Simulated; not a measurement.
# Band gap of B2O3 (P3_121) from density functionals to GW

What gap does each level of theory give for B2O3 (P3_121), and in what time?

Method: density functionals, hybrids and G0W0, plane waves, PAW.

Report form: the programs' logs are mostly left out.

In doubt: masses and optical values from hybrid runs of this build are listed as unsure (steps 7, 8), which bears on the screening that GW takes from such a start.

### Step 1. Set-up

It takes space group P3_121 (No. 152, trigonal). Conventional cell: a = 4.336 Å, b = 4.336 Å, c = 8.340 Å, α = 90.00°, β = 90.00°, γ = 120.00°. Nearest to B lie 3 O at 1.36 to 1.38 Å. Nearest to O lie 2 B at 1.37 to 1.38 Å. Nearest to O lie 2 B at 1.36 Å. Farther neighbours and most contacts between anions are not listed.

The cell and positions come from the Crystallography Open Database and are kept as given unless a step says otherwise.

The logs state that the PAW files were generated under PBE.

### Step 2. LDA on the 6×6×4 mesh

Levels along a band path and on the mesh show where this functional puts the band edges.

This step: DFT, LDA, plane waves, PAW; PAW set soft_1.

input.yaml reads:

```yaml
crystal:
  lattice:
    - [4.3358, 0.0, 0.0]
    - [-2.1679, 3.7549129457, 0.0]
    - [0.0, 0.0, 8.3397]
  atoms:
    - { symbol: B, position: [0.3954, 0.2299, 0.2244] }
    - { symbol: B, position: [0.7701, 0.1655, 0.5577333333] }
    - { symbol: B, position: [0.8345, 0.6046, 0.8910666667] }
    - { symbol: B, position: [0.2299, 0.3954, 0.7756] }
    - { symbol: B, position: [0.1655, 0.7701, 0.4422666667] }
    - { symbol: B, position: [0.6046, 0.8345, 0.1089333333] }
    - { symbol: O, position: [0.6009, 0.1477, 0.1282] }
    - { symbol: O, position: [0.8523, 0.4532, 0.4615333333] }
    - { symbol: O, position: [0.5468, 0.3991, 0.7948666667] }
    - { symbol: O, position: [0.1477, 0.6009, 0.8718] }
    - { symbol: O, position: [0.4532, 0.8523, 0.5384666667] }
    - { symbol: O, position: [0.3991, 0.5468, 0.2051333333] }
    - { symbol: O, position: [0.1607, 0.0, 0.3333333333] }
    - { symbol: O, position: [0.0, 0.1607, 0.6666666667] }
    - { symbol: O, position: [0.8393, 0.8393, 0.0] }
kpoints:
  mp_grid: { grid: [6, 6, 4] }
  band_path:
    path:
      - [[0.0, 0.0, 0.0], [0.5, 0.0, 0.0], [0.33333333, 0.33333333, 0.0], [0.0, 0.0, 0.0], [0.0, 0.0, 0.5], [0.5, 0.0, 0.5], [0.33333333, 0.33333333, 0.5], [0.0, 0.0, 0.5]]
      - [[0.5, 0.0, 0.5], [0.5, 0.0, 0.0]]
      - [[0.33333333, 0.33333333, 0.5], [0.33333333, 0.33333333, 0.0]]
    npoints: 10
hamiltonian:
  xc: lda
  pseudopotentials: { kind: paw, paw: { folder: soft_1 }, xc_functional: pbe }
scf:
  occupations: { method: fermi_dirac, width: 0.02 }
  n_extra_bands: 9
output:
  eigenvalues: true
  write_density: true
  write_potential: true
  elf: true
  volumetric_format: npy
```

Started as:

```bash
dft run input.yaml --threads 3 --pin off --max-ram 92160MiB --backend cuda --events-out ev --progress --plain --runs-dir out --devices 1 --max-vram 13GiB
```

Wall time 12 s (1 × NVIDIA H100 80GB HBM3 (shared by 6 runs) with 3 threads of AMD EPYC 7R13 (Zen 3), shared host); peak memory 0.93 GiB; 7.2 s of CPU time.

Numbers from this step:

```yaml
filled_bands: 36
gap: 6.322 eV
valence_top_at: k = (0.233, 0.233, 0.500)
conduction_bottom_at: k = (0.000, 0.000, 0.450)
least_direct_gap: 6.554 eV
```

Over mesh and path the gap is 6.322 eV, from k = (0.233, 0.233, 0.500) to k = (0.000, 0.000, 0.450). The least direct gap found is 6.554 eV, at k = (0.000, 0.000, 0.450). On the 6×6×4 mesh alone the same run gives 6.330 eV, so that mesh misses an edge of LDA: 6.330 − 6.322 = +0.008 eV.

### Step 3. r2SCAN on the 6×6×4 mesh

r2SCAN is a meta-GGA: it depends on the kinetic-energy density as well as on the density and its gradient.

This step: DFT, r2SCAN, plane waves, PAW; PAW set soft_1.

Edit input.yaml of step 2 so:

```diff
@@ -25,11 +25,16 @@
     path:
-      - [[0.0, 0.0, 0.0], [0.5, 0.0, 0.0], [0.33333333, 0.33333333, 0.0], [0.0, 0.0, 0.0], [0.0, 0.0, 0.5], [0.5, 0.0, 0.5], [0.33333333, 0.33333333, 0.5], [0.0, 0.0, 0.5]]
-      - [[0.5, 0.0, 0.5], [0.5, 0.0, 0.0]]
-      - [[0.33333333, 0.33333333, 0.5], [0.33333333, 0.33333333, 0.0]]
-    npoints: 10
+      - [0.0, 0.0, 0.0]
+      - [0.5, 0.0, 0.0]
+      - [0.33333333, 0.33333333, 0.0]
+      - [0.0, 0.0, 0.5]
+      - [0.5, 0.0, 0.5]
+      - [0.33333333, 0.33333333, 0.5]
+      - [0.233333331, 0.233333331, 0.5]
+      - [0.0, 0.0, 0.45]
+    npoints: 1
 hamiltonian:
-  xc: lda
-  pseudopotentials: { kind: paw, paw: { folder: soft_1 }, xc_functional: pbe }
+  xc: r2scan
+  pseudopotentials: { kind: paw, paw: { folder: soft_1 } }
 scf:
-  occupations: { method: fermi_dirac, width: 0.02 }
+  occupations: { method: fixed }
   n_extra_bands: 9
@@ -37,5 +42 @@
   eigenvalues: true
-  write_density: true
-  write_potential: true
-  elf: true
-  volumetric_format: npy
```

Wall time 10 s (1 × NVIDIA H100 80GB HBM3 (shared by 6 runs) with 3 threads); peak memory 1 GiB.

Numbers from this step:

| Property | Result |
| --- | --- |
| gap | 7.402 eV |
| valence top at | k = (0.233, 0.233, 0.500) |
| conduction bottom at | A |
| least direct gap | 7.635 eV |

Over mesh and listed points the gap is 7.402 eV, from k = (0.233, 0.233, 0.500) to k = (0.000, 0.000, 0.500). The least direct gap found is 7.635 eV, at k = (0.000, 0.000, 0.500). On the 6×6×4 mesh alone the same run gives 7.409 eV, so that mesh misses an edge of r2SCAN: 7.409 − 7.402 = +0.007 eV. r2SCAN against LDA: 7.402 − 6.322 = +1.080 eV. The runs also differ in plane-wave cutoff (420 eV and 500 eV), and the conduction bottom lies at another k point, so how much of this comes from the functional alone is not known.

### Step 4. HSE06 on the 6×6×2 mesh

HSE06 mixes in a quarter of exact exchange at short range.

This step: DFT, HSE06, plane waves, PAW; PAW set soft_1.

Edit input.yaml of step 3 so:

```diff
@@ -22,3 +22,3 @@
 kpoints:
-  mp_grid: { grid: [6, 6, 4] }
+  mp_grid: { grid: [6, 6, 2] }
   band_path:
@@ -35,3 +35,3 @@
 hamiltonian:
-  xc: r2scan
+  xc: hse06
   pseudopotentials: { kind: paw, paw: { folder: soft_1 } }
```

Elapsed: 50 s, on 1 × NVIDIA H100 80GB HBM3 (shared by 6 runs) with 3 threads; peak memory 1.7 GiB.

This step gave:

| Property | Result |
| --- | --- |
| gap | 8.517 eV |
| valence top at | k = (0.233, 0.233, 0.500) |
| conduction bottom at | A |
| least direct gap | 8.756 eV |
| exact-exchange fraction | 0.25 |

Over mesh and listed points the gap is 8.517 eV, from k = (0.233, 0.233, 0.500) to k = (0.000, 0.000, 0.500). The least direct gap found is 8.756 eV, at k = (0.000, 0.000, 0.500). On the 6×6×2 mesh alone the same run gives 8.525 eV, so that mesh misses an edge of HSE06: 8.525 − 8.517 = +0.008 eV. HSE06 against LDA: 8.517 − 6.322 = +2.195 eV. The runs also differ in mesh (6×6×4 and 6×6×2), and the conduction bottom lies at another k point, so how much of this comes from the functional alone is not known.

### Step 5. PBE0 on the 6×6×2 mesh

PBE0 mixes in a quarter of exact exchange at all distances.

This step: DFT, PBE0, plane waves, PAW; PAW set soft_1.

Edit input.yaml of step 4 so:

```diff
@@ -35,3 +35,3 @@
 hamiltonian:
-  xc: hse06
+  xc: pbe0
   pseudopotentials: { kind: paw, paw: { folder: soft_1 } }
```

Wall time 48 s (1 × NVIDIA H100 80GB HBM3 (shared by 6 runs) with 3 threads); peak memory 1.6 GiB; 79 s of CPU time.

This step gave:

```
gap                     : 9.305 eV
valence top at          : k = (0.233, 0.233, 0.500)
conduction bottom at    : A
least direct gap        : 9.546 eV
exact-exchange fraction : 0.25
```

Over mesh and listed points the gap is 9.305 eV, from k = (0.233, 0.233, 0.500) to k = (0.000, 0.000, 0.500). The least direct gap found is 9.546 eV, at k = (0.000, 0.000, 0.500). On the 6×6×2 mesh alone the same run gives 9.313 eV, so that mesh misses an edge of PBE0: 9.313 − 9.305 = +0.008 eV. PBE0 against HSE06: 9.305 − 8.517 = +0.788 eV, with the same mesh, files and cutoff, and both edges at the same k points.

### Step 6. G0W0@LDA, 6×6×2 mesh, 744 empty bands, screening to 180 eV, PAW set soft_1 files

G0W0 replaces the xc potential by a self-energy built once from the orbitals of the start. Levels are corrected in the window of bands that the input names, at points of the mesh.

This step: G0W0 on LDA, plane waves, PAW; PAW set soft_1.

Edit input.yaml of step 5 so:

```diff
@@ -23,20 +23,12 @@
   mp_grid: { grid: [6, 6, 2] }
-  band_path:
-    path:
-      - [0.0, 0.0, 0.0]
-      - [0.5, 0.0, 0.0]
-      - [0.33333333, 0.33333333, 0.0]
-      - [0.0, 0.0, 0.5]
-      - [0.5, 0.0, 0.5]
-      - [0.33333333, 0.33333333, 0.5]
-      - [0.233333331, 0.233333331, 0.5]
-      - [0.0, 0.0, 0.45]
-    npoints: 1
 hamiltonian:
-  xc: pbe0
-  pseudopotentials: { kind: paw, paw: { folder: soft_1 } }
+  xc: lda
+  pseudopotentials: { kind: paw, paw: { folder: soft_1 }, xc_functional: pbe }
 scf:
   occupations: { method: fixed }
-  n_extra_bands: 9
-output:
-  eigenvalues: true
+gw:
+  n_empty_bands: 744
+  ecut_chi: 180.0
+  qp_bands: [v4, c4]
+  qp_kpoints: band_edges
+  screening: { model: contour_deformation }
```

Elapsed: 87 s, on 1 × NVIDIA H100 80GB HBM3 (shared by 6 runs) with 3 threads; peak memory 3 GiB.

Numbers from this step:

| Item | Value |
| --- | --- |
| bands summed | 780 |
| RPA ε∞ on this mesh (eigenvalues) | 2.760, 2.820, 2.820 |
| plane waves in the screening matrix | 739 |
| G0W0 gap over the corrected points | 9.432 eV |
| k of the valence top | 0.1667, 0.3333, -0.5 |
| k of the conduction bottom | 0, 0, -0.5 |
| starting gap on the mesh | 6.330 eV |
| Z at the valence top | 0.7892 |
| Z at the conduction bottom | 0.8329 |
| least direct G0W0 gap over the corrected points | 9.694 eV |

Over all 14 irreducible mesh points the G0W0 gap is 9.432 eV, from k = (0.167, 0.333, -0.500) to k = (0.000, 0.000, -0.500). The LDA gap of this run on the mesh is 6.330 eV. The two states that bound the G0W0 gap lie that far apart at the start, so the correction of the gap is 9.432 − 6.330 = +3.102 eV.

### Step 7. G0W0@HSE06, 6×6×2 mesh, 346 empty bands, screening to 108 eV, PAW set soft_1 files

This step: G0W0 on HSE06, plane waves, PAW; PAW set soft_1.

Edit input.yaml of step 6 so:

```diff
@@ -24,4 +24,4 @@
 hamiltonian:
-  xc: lda
-  pseudopotentials: { kind: paw, paw: { folder: soft_1 }, xc_functional: pbe }
+  xc: hse06
+  pseudopotentials: { kind: paw, paw: { folder: soft_1 } }
 scf:
@@ -29,4 +29,4 @@
 gw:
-  n_empty_bands: 744
-  ecut_chi: 180.0
+  n_empty_bands: 346
+  ecut_chi: 108
   qp_bands: [v4, c4]
```

Wall time 86 s (1 × NVIDIA H100 80GB HBM3 (shared by 6 runs) with 3 threads); peak memory 2.4 GiB.

This step gave:

* bands summed: 382
* RPA ε∞ on this mesh (eigenvalues): 2.358, 2.413, 2.413
* plane waves in the screening matrix: 339
* G0W0 gap over the corrected points: 10.25 eV
* k of the valence top: 0.1667, 0.3333, -0.5
* k of the conduction bottom: 0, 0, -0.5
* starting gap on the mesh: 8.525 eV
* Z at the valence top: 0.8288
* Z at the conduction bottom: 0.8650
* least direct G0W0 gap over the corrected points: 10.53 eV

Over all 14 irreducible mesh points the G0W0 gap is 10.251 eV, from k = (0.167, 0.333, -0.500) to k = (0.000, 0.000, -0.500). The HSE06 gap of this run on the mesh is 8.525 eV. The two states that bound the G0W0 gap lie that far apart at the start, so the correction of the gap is 10.251 − 8.525 = +1.726 eV. G0W0@HSE06 against G0W0@LDA with 382 bands (a further run, in the table below): 10.251 − 9.328 = +0.923 eV, with the same mesh, files and cutoffs, and both edges at the same k points.

### Step 8. G0W0@PBE0, 6×6×2 mesh, 346 empty bands, screening to 108 eV, PAW set soft_1 files

This step: G0W0 on PBE0, plane waves, PAW; PAW set soft_1.

Edit input.yaml of step 7 so:

```diff
@@ -24,3 +24,3 @@
 hamiltonian:
-  xc: hse06
+  xc: pbe0
   pseudopotentials: { kind: paw, paw: { folder: soft_1 } }
```

The job ended after 78 s (1 × NVIDIA H100 80GB HBM3 (shared by 6 runs) with 3 threads; peak memory 2.4 GiB).

Numbers from this step:

```
bands summed                                    : 382
RPA ε∞ on this mesh (eigenvalues)               : 2.293, 2.345, 2.345
plane waves in the screening matrix             : 339
G0W0 gap over the corrected points              : 10.48 eV
k of the valence top                            : 0.1667, 0.3333, -0.5
k of the conduction bottom                      : 0, 0, -0.5
starting gap on the mesh                        : 9.313 eV
Z at the valence top                            : 0.8367
Z at the conduction bottom                      : 0.8716
least direct G0W0 gap over the corrected points : 10.76 eV
```

Over all 14 irreducible mesh points the G0W0 gap is 10.477 eV, from k = (0.167, 0.333, -0.500) to k = (0.000, 0.000, -0.500). The PBE0 gap of this run on the mesh is 9.313 eV. The two states that bound the G0W0 gap lie that far apart at the start, so the correction of the gap is 10.477 − 9.313 = +1.164 eV. G0W0@PBE0 against G0W0@HSE06 with 382 bands: 10.477 − 10.251 = +0.226 eV, with the same mesh, files and cutoffs, and both edges at the same k points.

### Step 9. The ladder

Each gap is the least one over the points named; times are wall times on shared hosts, not benchmarks. A G0W0 time includes the run's own self-consistent start. Runs with listed points see these and the mesh alone, so an edge that moves elsewhere is missed. Rows marked * are further runs, not shown as steps, whose inputs differ from the G0W0 step on the same start in the columns given; solver thresholds can differ too. Symmetry makes (0.000, 0.000, 0.500) and (0.000, 0.000, -0.500) one point.

```
     level   mesh       files, cutoff  bands summed, screening                          points  gap (eV)             valence top       conduction bottom  least direct gap (eV)  time
       LDA  6×6×4  soft_1 PAW, 420 eV                        -                   mesh and path     6.322   (0.233, 0.233, 0.500)   (0.000, 0.000, 0.450)                  6.554  12 s
    r2SCAN  6×6×4  soft_1 PAW, 500 eV                        -          mesh and listed points     7.402   (0.233, 0.233, 0.500)   (0.000, 0.000, 0.500)                  7.635  10 s
     HSE06  6×6×2  soft_1 PAW, 420 eV                        -          mesh and listed points     8.517   (0.233, 0.233, 0.500)   (0.000, 0.000, 0.500)                  8.756  50 s
      PBE0  6×6×2  soft_1 PAW, 420 eV                        -          mesh and listed points     9.305   (0.233, 0.233, 0.500)   (0.000, 0.000, 0.500)                  9.546  48 s
 G0W0@LDA*  6×6×2  soft_1 PAW, 420 eV               158, 54 eV  all 14 irreducible mesh points     9.518  (0.167, 0.333, -0.500)  (0.000, 0.000, -0.500)                  9.802  13 s
 G0W0@LDA*  6×6×2  soft_1 PAW, 420 eV              382, 108 eV  all 14 irreducible mesh points     9.328  (0.167, 0.333, -0.500)  (0.000, 0.000, -0.500)                  9.599  25 s
  G0W0@LDA  6×6×2  soft_1 PAW, 420 eV              780, 180 eV  all 14 irreducible mesh points     9.432  (0.167, 0.333, -0.500)  (0.000, 0.000, -0.500)                  9.694  87 s
G0W0@HSE06  6×6×2  soft_1 PAW, 420 eV              382, 108 eV  all 14 irreducible mesh points    10.251  (0.167, 0.333, -0.500)  (0.000, 0.000, -0.500)                 10.531  86 s
 G0W0@PBE0  6×6×2  soft_1 PAW, 420 eV              382, 108 eV  all 14 irreducible mesh points    10.477  (0.167, 0.333, -0.500)  (0.000, 0.000, -0.500)                 10.760  78 s
```

### Step 10. Summary of results

| Item | Value |
| --- | --- |
| LDA, over mesh and path | 6.322 eV |
| r2SCAN, over mesh and listed points | 7.402 eV |
| HSE06, over mesh and listed points | 8.517 eV |
| PBE0, over mesh and listed points | 9.305 eV |
| G0W0@LDA (780 bands, 6×6×2), over all 14 irreducible mesh points | 9.432 eV |
| G0W0@HSE06, over all 14 irreducible mesh points | 10.251 eV |
| G0W0@PBE0, over all 14 irreducible mesh points | 10.477 eV |
| known limits | finite bands, screening cutoff and k mesh; no spin-orbit coupling in G0W0 |

In words: The rows run from 6.322 eV (LDA) to 10.477 eV (G0W0@PBE0). They differ in mesh, plane-wave cutoff, bands and screening cutoff of G0W0 and the points over which the gap was sought as well as in level, so only pairs that share these are like for like. PBE0 against HSE06: 9.305 − 8.517 = +0.788 eV, with the same mesh, files and cutoff, and both edges at the same k points. G0W0@HSE06 against G0W0@LDA with 382 bands: 10.251 − 9.328 = +0.923 eV, with the same mesh, files and cutoffs, and both edges at the same k points. G0W0@PBE0 against G0W0@HSE06 with 382 bands: 10.477 − 10.251 = +0.226 eV, with the same mesh, files and cutoffs, and both edges at the same k points. G0W0@LDA (780 bands, 6×6×2) moves the gap of its own start on the mesh by 9.432 − 6.330 = +3.102 eV, between the same two levels. Over mesh and path, LDA puts the valence top at k = (0.233, 0.233, 0.500) and conduction bottom at k = (0.000, 0.000, 0.450), where no G0W0 correction was computed. The G0W0 gap over the whole zone is therefore not known from this run; at its settings it can only be equal to or under the 9.432 eV found, and no correction is carried over from another point. For the start itself the gap is 6.322 eV over mesh and path and 6.330 eV on the mesh of the G0W0 run, in runs that differ in mesh (6×6×4 and 6×6×2). G0W0@HSE06 moves the gap of its own start on the mesh by 10.251 − 8.525 = +1.726 eV, between the same two levels. Over mesh and listed points, HSE06 puts the valence top at k = (0.233, 0.233, 0.500), where no G0W0 correction was computed. The G0W0 gap over the whole zone is therefore not known from this run; at its settings it can only be equal to or under the 10.251 eV found, and no correction is carried over from another point. For the start itself the gap is 8.517 eV over mesh and listed points and 8.525 eV on the mesh of the G0W0 run. G0W0@PBE0 moves the gap of its own start on the mesh by 10.477 − 9.313 = +1.164 eV, between the same two levels. Over mesh and listed points, PBE0 puts the valence top at k = (0.233, 0.233, 0.500), where no G0W0 correction was computed. The G0W0 gap over the whole zone is therefore not known from this run; at its settings it can only be equal to or under the 10.477 eV found, and no correction is carried over from another point. For the start itself the gap is 9.305 eV over mesh and listed points and 9.313 eV on the mesh of the G0W0 run. For G0W0@LDA: from 158 bands and 54 eV to 780 bands and 180 eV the gap moves by 9.432 − 9.518 = −0.086 eV (rung by rung 9.518, 9.328, 9.432 eV); bands and screening cutoff rise together, so their parts are not told apart. The gap turns back along the series (9.518, 9.328, 9.432 eV), so no line is drawn and the limit is not known. The other G0W0 rows are shown at one basis each (382 bands), so their distance from the limit is not known here. The G0W0 runs are scalar-relativistic. No pair of G0W0 runs that differ in the mesh alone is shown (6×6×2 is a supercell whose nearest images lie 17 Å apart), so the error from the mesh is not known here. G0W0@LDA runs of this series with other atomic data on the same mesh, not shown as steps, give 9.324 eV (hard PAW, 930 eV, 382 bands, screening to 108 eV; the table's row with the same empty bands and screening cutoff has 9.328 eV); where bands and cutoffs differ too, the part of the files is not isolated.

[Paths, hosts, dates, memory and timing lines, banners, echoed tables and standing remarks are left out of the program output.]

[Logs are printed without paths, hosts, clocks, repeated set-up lines and the standing remarks that a program may print on its own settings, such as how far it seeks lower states.]

[Runs of the session that timed out or met a known fault of the program may be left out.]

[Cells called generated may have been cut or substituted from an entry of the Crystallography Open Database or the Materials Project.]

[Hosts, paths, dates, database ids (printed as entryN), source tags and the programs' standing remarks are cut or masked in the printed files.]

[Where an RPA ε∞ is given, it is that of the G0W0 mesh and is not shown converged in it. Names of k-points follow the symmetry that the program found, which can be lower than the space group named. Band edges on a path are those of the sampled points; other points can move an edge, and change direct to indirect where valleys lie close.]

[Hybrid gaps are those of their k-mesh and are not shown converged in it.]
